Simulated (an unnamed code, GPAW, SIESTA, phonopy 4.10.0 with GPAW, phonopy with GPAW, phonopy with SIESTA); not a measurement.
**FeSi2 (Linzhiite): zone-centre modes from displaced atoms**

Aim: the zone-centre modes of FeSi2 (Linzhiite) from the forces on displaced atoms, in more than one program.

Program: GPAW 26.7.0. Level of theory: DFT LDA, scalar-relativistic, plane waves, GPAW PAW setups (first level). Results are calculated unless marked as measured.

### Step 1. Set-up

Symmetry: P4/mmm, No. 123, tetragonal system. Conventional cell: a = 2.684 Å, b = 2.684 Å, c = 5.128 Å, α = 90.00°, β = 90.00°, γ = 90.00°. Fe has 8 Si at 2.35 Å nearest. Nearest to Si lie 4 Fe at 2.35 Å and 1 Si at 2.36 Å. Farther neighbours are not listed.

### Step 2. A probe with smearing

A cheap run with smearing and empty bands tells whether the crystal has a gap, which sets the smearing width and the k meshes later on.

This step: DFT LDA, scalar-relativistic, plane waves, PAW (unnamed code).

Contents of input.yaml:

```yaml
crystal:
  lattice:
    - [2.684, 0.0, 0.0]
    - [0.0, 2.684, 0.0]
    - [0.0, 0.0, 5.128]
  atoms:
    - { symbol: Fe, position: [0.0, 0.0, 0.0] }
    - { symbol: Si, position: [0.5, 0.5, 0.27] }
    - { symbol: Si, position: [0.5, 0.5, 0.73] }
kpoints:
  mp_grid: { grid: [6, 6, 4] }
hamiltonian:
  xc: lda
scf:
  occupations: { method: gaussian, width: 0.1 }
output:
  forces: true
  stress: true
  eigenvalues: true
```

On the command line:

```sh
> dft run input.yaml --threads 4 --pin off --max-ram 9216MiB --backend cpu --events-out ev --progress --plain --runs-dir out
```

Numbers of over 12 decimals in the logs are rounded to 6 here.

Log:

```text
Engine: dft, x86_64-unknown-linux-gnu
Pseudopotentials: kind: paw
Pseudopotential: Fe, paw, valence charge 16, recommended cutoff 420 eV (normal), Fe.paw
Pseudopotential: Si, paw, valence charge 4, recommended cutoff 420 eV (normal), Si.paw
Functional definition: SPW92
  exchange = slater_x
  correlation = pw_c
Crystal: 3 atoms, lattice volume = 36.941 Å³
Basis set: ecut = 420 eV, 741 PW (Γ)
Bands: 16, of which v1, the nominal top of the filled ones, is band 12 counted from 1 (11 counted from 0)
Symmetry: 16 space group operations
Space group: P4/mmm (ITA 123), of the structure as read, at distance tolerance 3.3e-5 Å
k-points: 30 of 144
Non-local potential: Fe, projectors of the file, l = 0: 3, l = 1: 2, l = 2: 3, l = 3: 1
Non-local potential: Si, projectors of the file, l = 0: 2, l = 1: 2, l = 2: 2
PAW form: soft (Blöchl's): semilocal exchange-correlation on the pseudo side does not see the compensation charge
[...]
E_core_change = 0.570197  (= ΣΔE_core)
  E_smearing   = -0.008514  (= −TS)
  E_closure    = 0.000000  (closes the sum)
  Σ components = -5638.889974   (vs F -5638.889974, Δ=0.00e0)
--- Forces (eV/Å), atoms counted from 1 ---
  atom   1  Fe    -0.00000000     0.00000000     0.00000000
  atom   2  Si     0.00000000     0.00000000     0.13741847
  atom   3  Si     0.00000000     0.00000000    -0.13741847
  max |Σ_I F_I| component: 1.48e-31 eV/Å
--- Stress (GPa, compression-positive) ---
       -5.120776       0.000000       0.000000
        0.000000      -5.120776       0.000000
        0.000000       0.000000      -7.333887
  P = ⅓ Tr σ = -5.8585 GPa (-58.585 kbar)
--- Band table (eV; the first three rows and the last of 30) ---
  k-point 0: bands = [... 8 lower, 12.4068, 12.5324, 12.5324, 13.4310, 18.6030, 18.6030, 20.4788, 21.3100]
  k-point 1: bands = [... 8 lower, 12.2478, 12.5104, 12.5104, 13.4313, 18.0840, 18.9836, 18.9836, 20.8153]
  k-point 2: bands = [... 8 lower, 11.7600, 12.4888, 12.4888, 13.4315, 16.5254, 19.6943, 19.6943, 20.5125]
  k-point 29: bands = [... 8 lower, 10.7891, 10.7891, 12.2601, 14.1964, 14.5295, 14.5295, 15.3476, 16.8650]
[key lines of the parts left out:]
SCF converged after 7 iterations
Free energy (F): -5638.889974 eV
Fermi energy:    14.044452 eV
```

Wall time 7.9 s (4 threads of AMD EPYC 7R43, shared host); peak memory 0.34 GiB; 3.5 s of CPU time.

Worked out from the results:

```
pressure          : -5.858 GPa
volume per atom   : 12.31 Å³
gap on the k-mesh : 0 eV
```

No gap opens on this mesh, so smearing is kept; the start stands at -5.9 GPa.

### Step 3. Relaxing the cell, GPAW LDA

A level has its own equilibrium cell, which is sought here; levels that aren't relaxed below take the first one's cell. Plane waves don't move with the atoms and converge with the cutoff; the PAW setups add fixed atomic parts.

This step: DFT LDA, scalar-relativistic, plane waves, GPAW PAW setups (GPAW 26.7.0).

Contents of relax.py:

```python
import os
import numpy as np
from ase.io import read, write
from gpaw import GPAW, PW, FermiDirac
from ase.constraints import FixSymmetry
from ase.optimize import BFGS
from ase.filters import FrechetCellFilter

def calculator(label):
    return GPAW(mode=PW(650), xc='LDA', kpts={'size': (16, 16, 8), 'gamma': True}, occupations=FermiDirac(0.1),
                convergence={'forces': 1e-4, 'density': 1e-7}, maxiter=200, txt=label + '.txt')

atoms = read('POSCAR')
atoms.set_constraint(FixSymmetry(atoms, symprec=1e-3))
atoms.calc = calculator('relax')
opt = BFGS(FrechetCellFilter(atoms), trajectory='relax.traj')
if not opt.run(fmax=0.002, steps=80):
    raise RuntimeError('relaxation not converged')
print('cell', atoms.cell.cellpar().round(4), 'volume per atom', round(atoms.get_volume() / len(atoms), 4))
```

Contents of POSCAR:

```
Fe Si
 1.0000000000000000
     2.6840000000000002    0.0000000000000000    0.0000000000000000
     0.0000000000000000    2.6840000000000002    0.0000000000000000
     0.0000000000000000    0.0000000000000000    5.1280000000000001
 Fe  Si 
   1   2
Direct
  0.0000000000000000  0.0000000000000000  0.0000000000000000
  0.5000000000000000  0.5000000000000000  0.2700000000000000
  0.5000000000000000  0.5000000000000000  0.7300000000000000
```

On the command line:

```sh
> mpirun -n 4 gpaw python relax.py
```

Log:

```text
[clock times left out]
Step          Energy          fmax
BFGS:    0      -23.655658        0.486516
BFGS:    1      -23.661178        0.383622
BFGS:    2      -23.669394        0.041433
BFGS:    3      -23.669496        0.016401
BFGS:    4      -23.669506        0.009297
BFGS:    5      -23.669500        0.005943
BFGS:    6      -23.669491        0.005874
BFGS:    7      -23.669483        0.003659
BFGS:    8      -23.669485        0.001220
cell [ 2.665   2.665   5.0755 90.     90.     90.    ] volume per atom 12.0159
cell [ 2.665   2.665   5.0755 90.     90.     90.    ] volume per atom 12.0159
cell [ 2.665   2.665   5.0755 90.     90.     90.    ] volume per atom 12.0159
cell [ 2.665   2.665   5.0755 90.     90.     90.    ] volume per atom 12.0159
```

Step by step:

| step | energy less that of the first step (eV) | largest force (eV/Å) | volume (Å³) |
| --- | --- | --- | --- |
| 1 | 0.0000 | 0.1451 | 36.94 |
| 2 | -0.0055 | 0.1066 | 36.75 |
| 3 | -0.0137 | 0.0419 | 36.04 |
| 4 | -0.0138 | 0.0166 | 36.07 |
| 5 | -0.0138 | 0.0017 | 36.06 |
| 6 | -0.0138 | 0.0044 | 36.06 |
| 7 | -0.0138 | 0.0053 | 36.05 |
| 8 | -0.0138 | 0.0037 | 36.05 |
| 9 | -0.0138 | 0.0012 | 36.05 |

| conventional cell, symmetrised | before | after | change |
| --- | --- | --- | --- |
| a (Å) | 2.684 | 2.665 | -0.7 % |
| b (Å) | 2.684 | 2.665 | -0.7 % |
| c (Å) | 5.128 | 5.076 | -1.0 % |
| volume (Å³/atom) | 12.31 | 12.02 | -2.4 % |

Final coordinates:

```xyz
3
Lattice="2.6650 0.0000 0.0000 0.0000 2.6650 0.0000 0.0000 0.0000 5.0755" Properties=species:S:1:pos:R:3 pbc="T T T"
Fe    0.0000    0.0000    0.0000
Si    1.3325    1.3325    1.3785
Si    1.3325    1.3325    3.6970
```

Numbers from this step:

```yaml
volume_per_atom: 12.02 Å³
```

The cutoff is raised for this step, since the stress converges more slowly than the forces and a low one would shrink the cell.

### Step 4. Forces on displaced atoms, GPAW LDA (own cell)

At the zone centre all cells move alike, so single atoms of the unit cell are moved, by 0.02 Å along the few directions that symmetry leaves unlike.

Contents of forces.py:

```python
import os
import numpy as np
from ase.io import read, write
from gpaw import GPAW, PW, FermiDirac
from glob import glob
from ase.parallel import parprint, world

def calculator(label):
    return GPAW(mode=PW(600), xc='LDA', kpts={'size': (16, 16, 8), 'gamma': True}, occupations=FermiDirac(0.1),
                convergence={'forces': 1e-4, 'density': 1e-7}, maxiter=200, txt=label + '.txt')

forces = []
for name in sorted(glob('POSCAR-*')):
    atoms = read(name, format='vasp')
    atoms.calc = calculator(name.replace('POSCAR', 'disp'))
    forces.append(atoms.get_forces())
    parprint(name, 'energy', round(atoms.get_potential_energy(), 6), 'eV  largest force', round(float(abs(forces[-1]).max()), 5), 'eV/A', flush=True)
if world.rank == 0:
    np.save('forces.npy', np.array(forces))
```

Contents of POSCAR:

```
Fe Si
 1.0000000000000000
     2.6650073999999999    0.0000000000000000    0.0000000000000000
     0.0000000000000000    2.6650073999999999    0.0000000000000000
     0.0000000000000000    0.0000000000000000    5.0755205999999990
 Fe  Si 
   1   2
Direct
  0.0000000000000000  0.0000000000000000  0.0000000000000000
  0.5000000000000000  0.5000000000000000  0.2715947000000000
  0.5000000000000000  0.5000000000000000  0.7284053000000000
```

Contents of displace.py:

```python
import phonopy
from phonopy.interface.calculator import read_crystal_structure, write_supercells_with_displacements

cell, info = read_crystal_structure('POSCAR', interface_mode='vasp')
ph = phonopy.Phonopy(cell, supercell_matrix=[1, 1, 1], primitive_matrix='P')
ph.generate_displacements(distance=0.02)
write_supercells_with_displacements('vasp', ph.supercell, ph.supercells_with_displacements)
ph.save('phonopy_disp.yaml')
print(len(ph.supercells_with_displacements), 'displaced supercells of', len(ph.supercell), 'atoms')
```

On the command line:

```sh
> python displace.py
> mpirun -n 4 gpaw python forces.py
```

Log:

```text
POSCAR-001 energy -23.643962 eV  largest force 0.24955 eV/A
POSCAR-002 energy -23.643538 eV  largest force 0.35402 eV/A
POSCAR-003 energy -23.642807 eV  largest force 0.35605 eV/A
```

Worked out from the results:

- net force left over, by displaced cell: 1.00e-5, 1.00e-5, 1.00e-5 eV/Å

The largest force components lie between 0.25 and 0.36 eV/Å.

### Step 5. Force constants by phonopy, GPAW LDA (own cell)

Forces over shifts give the constants, symmetry fills in the rest, and the drift of the forces is removed so that the acoustic modes vanish at Γ.

Contents of phonons.py:

```python
import numpy as np
import phonopy

ph = phonopy.load('phonopy_disp.yaml', produce_fc=False, is_nac=False)
f = np.load('forces.npy')
ph.forces = f - f.mean(axis=1, keepdims=True)
ph.produce_force_constants()
ph.symmetrize_force_constants()
ph.run_qpoints([[0, 0, 0]])
print('THz', np.round(ph.qpoints.frequencies[0], 3))
ph.set_irreps([0, 0, 0], degeneracy_tolerance=0.05)
ph.show_irreps()
```

On the command line:

```sh
> python phonons.py
```

Log:

```text
THz [-0.     0.     0.     6.997  6.997  8.894  8.894 11.09  16.96 ]

-------------------------------
  Irreducible representations
-------------------------------
q-point: [0. 0. 0.]
Point group: 4/mmm
Point group at q-point: 4/mmm

Original rotation matrices:

     1         2         3         4         5         6
 --------  --------  --------  --------  --------  --------
  1  0  0  -1  0  0   0 -1  0   0  1  0  -1  0  0   1  0  0
  0  1  0   0 -1  0   1  0  0  -1  0  0   0 -1  0   0  1  0
  0  0  1   0  0 -1   0  0  1   0  0 -1   0  0  1   0  0 -1

     7         8         9        10        11        12
 --------  --------  --------  --------  --------  --------
  0  1  0   0 -1  0   1  0  0  -1  0  0   0 -1  0   0  1  0
 -1  0  0   1  0  0   0 -1  0   0  1  0  -1  0  0   1  0  0
  0  0  1   0  0 -1   0  0 -1   0  0  1   0  0 -1   0  0  1

    13        14        15        16
 --------  --------  --------  --------
 -1  0  0   1  0  0   0  1  0   0 -1  0
  0  1  0   0 -1  0   1  0  0  -1  0  0
  0  0 -1   0  0  1   0  0 -1   0  0  1

Transformation matrix:

 1.000  0.000  0.000
 0.000  1.000  0.000
 0.000  0.000  1.000

Rotation matrices after transformation matrix:

     E         i        C4        S4        C2        sgh
 --------  --------  --------  --------  --------  --------
  1  0  0  -1  0  0   0 -1  0   0  1  0  -1  0  0   1  0  0
  0  1  0   0 -1  0   1  0  0  -1  0  0   0 -1  0   0  1  0
  0  0  1   0  0 -1   0  0  1   0  0 -1   0  0  1   0  0 -1

    C4        S4        C2'       sgv      C2''       sgd
 --------  --------  --------  --------  --------  --------
  0  1  0   0 -1  0   1  0  0  -1  0  0   0 -1  0   0  1  0
 -1  0  0   1  0  0   0 -1  0   0  1  0  -1  0  0   1  0  0
  0  0  1   0  0 -1   0  0 -1   0  0  1   0  0 -1   0  0  1

    C2'       sgv      C2''       sgd
 --------  --------  --------  --------
 -1  0  0   1  0  0   0  1  0   0 -1  0
  0  1  0   0 -1  0   1  0  0  -1  0  0
  0  0 -1   0  0  1   0  0 -1   0  0  1

Character table:

  1 (  -0.000): Not found. Try adjusting tolerance value in IRREPS.
    ( 3,   0.0) ( 3, 180.0) ( 1,   0.0) ( 1, 180.0) ( 1, 180.0) ( 1,   0.0)
    ( 1,   0.0) ( 1, 180.0) ( 1, 180.0) ( 1,   0.0) ( 1, 180.0) ( 1,   0.0)
    ( 1, 180.0) ( 1,   0.0) ( 1, 180.0) ( 1,   0.0)

  4 (   6.997): Eg
    ( 2,   0.0) ( 2,   0.0) ( 0,   0.0) ( 0,   0.0) ( 2, 180.0) ( 2, 180.0)
    ( 0,   0.0) ( 0,   0.0) ( 0,   0.0) ( 0,   0.0) ( 0,   0.0) ( 0,   0.0)
    ( 0,   0.0) ( 0,   0.0) ( 0,   0.0) ( 0,   0.0)

  6 (   8.894): Eu
    ( 2,   0.0) ( 2, 180.0) ( 0,   0.0) ( 0,   0.0) ( 2, 180.0) ( 2,   0.0)
    ( 0,   0.0) ( 0,   0.0) ( 0,   0.0) ( 0,   0.0) ( 0,   0.0) ( 0,   0.0)
    ( 0,   0.0) ( 0,   0.0) ( 0,   0.0) ( 0,   0.0)

  8 (  11.090): A2u
    ( 1,   0.0) ( 1, 180.0) ( 1,   0.0) ( 1, 180.0) ( 1,   0.0) ( 1, 180.0)
    ( 1,   0.0) ( 1, 180.0) ( 1, 180.0) ( 1,   0.0) ( 1, 180.0) ( 1,   0.0)
    ( 1, 180.0) ( 1,   0.0) ( 1, 180.0) ( 1,   0.0)

  9 (  16.960): A1g
    ( 1,   0.0) ( 1,   0.0) ( 1,   0.0) ( 1,   0.0) ( 1,   0.0) ( 1,   0.0)
    ( 1,   0.0) ( 1,   0.0) ( 1,   0.0) ( 1,   0.0) ( 1,   0.0) ( 1,   0.0)
    ( 1,   0.0) ( 1,   0.0) ( 1,   0.0) ( 1,   0.0)
```

Worked out from the results:

* highest optical zone-centre mode (no LO-TO term): 565.7 cm⁻¹
* lowest optical zone-centre mode: 233.4 cm⁻¹

No LO-TO term; unit eigenvectors of the mass-weighted matrix. The modes at Γ (shares of kinetic energy by element, %):

| mode | frequency (cm⁻¹) | Fe % | Si % |
| --- | --- | --- | --- |
| 1 | 0.0 | 50 | 50 |
| 2 | 0.0 | 50 | 50 |
| 3 | 0.0 | 50 | 50 |
| 4 | 233.4 | 0 | 100 |
| 5 | 233.4 | 0 | 100 |
| 6 | 296.7 | 50 | 50 |
| 7 | 296.7 | 50 | 50 |
| 8 | 369.9 | 50 | 50 |
| 9 | 565.7 | 0 | 100 |

Displacements in mode 4 (233.4 cm⁻¹), the largest set to 1:
```
Fe1  0.00  0.00  0.00
Si2  1.00  0.00  0.00
Si3 -1.00  0.00  0.00
```

Displacements in mode 9 (565.7 cm⁻¹), the largest set to 1:
```
Fe1  0.00  0.00  0.00
Si2  0.00  0.00  1.00
Si3  0.00  0.00 -1.00
```

The lowest optical mode at Γ lies at 233 cm⁻¹.

### Step 6. Relaxing the cell, SIESTA LDA DZP

A level has its own equilibrium cell, which is sought here; levels that aren't relaxed below take the first one's cell. Strictly confined atomic orbitals (DZP) keep the basis small; forces then carry an error of the basis and a ripple from the real-space grid.

This step: DFT LDA, numerical atomic orbitals (DZP), PseudoDojo norm-conserving pseudopotentials converted to PSML (SIESTA 5.4.2).

Contents of relax.py:

```python
import os
import numpy as np
from ase.io import read, write
from ase.units import Rydberg
from ase.calculators.siesta import Siesta
from ase.calculators.siesta.parameters import Species
from ase.constraints import FixSymmetry
from ase.optimize import BFGS
from ase.filters import FrechetCellFilter

def calculator(label):
    return Siesta(label='siesta', directory=label, command='mpirun -n 4 siesta < PREFIX.fdf > PREFIX.out', xc='PW92', basis_set='DZP',
                  energy_shift=0.005 * Rydberg, mesh_cutoff=800 * Rydberg, spin='non-polarized', pseudo_path=os.path.abspath('pseudo'), symlink_pseudos=True,
                  species=[Species(symbol=e, basis_set='DZP', pseudopotential=e + '.psml') for e in ['Fe', 'Si']],
                  fdf_arguments={'kgrid.MonkhorstPack': ['16 0 0 0.0', '0 16 0 0.0', '0 0 8 0.0'], 'SCF.DM.Tolerance': 1e-6, 'MaxSCFIterations': 200, 'SCF.MustConverge': True,
                                 'ElectronicTemperature': '0.1 eV', 'SCF.Mixer.Weight': 0.2, 'SCF.Mixer.History': 8, 'Diag.ParallelOverK': True,
                                 'Grid.CellSampling': ['0.5 0.5 0.0', '0.5 0.0 0.5', '0.0 0.5 0.5']})

atoms = read('POSCAR')
atoms.set_constraint(FixSymmetry(atoms, symprec=1e-3))
atoms.calc = calculator('relax')
opt = BFGS(FrechetCellFilter(atoms), trajectory='relax.traj')
if not opt.run(fmax=0.002, steps=80):
    raise RuntimeError('relaxation not converged')
print('cell', atoms.cell.cellpar().round(4), 'volume per atom', round(atoms.get_volume() / len(atoms), 4))
```

POSCAR is that of step 4.

On the command line:

```sh
> python relax.py
```

Log:

```text
[clock times left out]
Step          Energy          fmax
BFGS:    0    -3640.920233        0.120339
BFGS:    1    -3640.920709        0.092167
BFGS:    2    -3640.921282        0.040880
BFGS:    3    -3640.921342        0.030508
BFGS:    4    -3640.921398        0.020721
BFGS:    5    -3640.921405        0.016656
BFGS:    6    -3640.921415        0.006995
BFGS:    7    -3640.921418        0.003136
BFGS:    8    -3640.921418        0.000342
cell [ 2.6568  2.6568  5.073  90.     90.     90.    ] volume per atom 11.9359
```

Relaxation path:

| step | energy less that of the first step (eV) | largest force (eV/Å) | volume (Å³) |
| --- | --- | --- | --- |
| 1 | 0.0000 | 0.0509 | 36.05 |
| 2 | -0.0005 | 0.0177 | 35.99 |
| 3 | -0.0010 | 0.0409 | 35.85 |
| 4 | -0.0011 | 0.0305 | 35.83 |
| 5 | -0.0012 | 0.0002 | 35.80 |
| 6 | -0.0012 | 0.0043 | 35.80 |
| 7 | -0.0012 | 0.0070 | 35.81 |
| 8 | -0.0012 | 0.0031 | 35.81 |
| 9 | -0.0012 | 0.0003 | 35.81 |

| conventional cell, symmetrised | before | after | change |
| --- | --- | --- | --- |
| a (Å) | 2.665 | 2.657 | -0.3 % |
| b (Å) | 2.665 | 2.657 | -0.3 % |
| c (Å) | 5.076 | 5.073 | -0.1 % |
| volume (Å³/atom) | 12.02 | 11.94 | -0.7 % |

Final coordinates:

```xyz
3
Lattice="2.6568 0.0000 0.0000 0.0000 2.6568 0.0000 0.0000 0.0000 5.0730" Properties=species:S:1:pos:R:3 pbc="T T T"
Fe    0.0000    0.0000    0.0000
Si    1.3284    1.3284    1.3777
Si    1.3284    1.3284    3.6952
```

Worked out from the results:

- volume per atom: 11.94 Å³

Its volume is 0.7 % below that of the first level.

### Step 7. Forces on displaced atoms, SIESTA LDA DZP (own cell)

Contents of forces.py:

```python
import os
import numpy as np
from ase.io import read, write
from ase.units import Rydberg
from ase.calculators.siesta import Siesta
from ase.calculators.siesta.parameters import Species
from glob import glob

def calculator(label):
    return Siesta(label='siesta', directory=label, command='mpirun -n 4 siesta < PREFIX.fdf > PREFIX.out', xc='PW92', basis_set='DZP',
                  energy_shift=0.005 * Rydberg, mesh_cutoff=800 * Rydberg, spin='non-polarized', pseudo_path=os.path.abspath('pseudo'), symlink_pseudos=True,
                  species=[Species(symbol=e, basis_set='DZP', pseudopotential=e + '.psml') for e in ['Fe', 'Si']],
                  fdf_arguments={'kgrid.MonkhorstPack': ['16 0 0 0.0', '0 16 0 0.0', '0 0 8 0.0'], 'SCF.DM.Tolerance': 1e-6, 'MaxSCFIterations': 200, 'SCF.MustConverge': True,
                                 'ElectronicTemperature': '0.1 eV', 'SCF.Mixer.Weight': 0.2, 'SCF.Mixer.History': 8, 'Diag.ParallelOverK': True,
                                 'Grid.CellSampling': ['0.5 0.5 0.0', '0.5 0.0 0.5', '0.0 0.5 0.5']})

forces = []
for name in sorted(glob('POSCAR-*')):
    atoms = read(name, format='vasp')
    atoms.calc = calculator(name.replace('POSCAR', 'disp'))
    forces.append(atoms.get_forces())
    print(name, 'energy', round(atoms.get_potential_energy(), 6), 'eV  largest force', round(float(abs(forces[-1]).max()), 5), 'eV/A', flush=True)
np.save('forces.npy', np.array(forces))
```

Contents of POSCAR:

```
Fe Si
 1.0000000000000000
     2.6567992000000000    0.0000000000000000    0.0000000000000000
     0.0000000000000000    2.6567992000000000    0.0000000000000000
     0.0000000000000000    0.0000000000000000    5.0729517999999993
 Fe  Si 
   1   2
Direct
  0.0000000000000000  0.0000000000000000  0.0000000000000000
  0.5000000000000000  0.5000000000000000  0.2715829000000000
  0.5000000000000000  0.5000000000000000  0.7284170999999999
```

displace.py is that of step 4.

On the command line:

```sh
> python displace.py
> python forces.py
```

Log:

```text
POSCAR-001 energy -3640.883886 eV  largest force 0.26442 eV/A
POSCAR-002 energy -3640.883772 eV  largest force 0.36984 eV/A
POSCAR-003 energy -3640.882421 eV  largest force 0.36877 eV/A
```

Worked out from the results:

- net force left over, by displaced cell: 3.40e-4, 7.50e-4, 6.00e-4 eV/Å

The largest force components lie between 0.26 and 0.37 eV/Å.

(Continued in part 2 of 2.)

[Host names and launcher messages were left out of these logs when they were recorded.]

[Logs are printed without paths, hosts, clocks, repeated set-up lines and the standing remarks that a program may print on its own settings, such as how far it seeks lower states.]

[Hosts, paths, dates, database ids (printed as entryN), source tags and the programs' standing remarks are cut or masked in the printed files.]
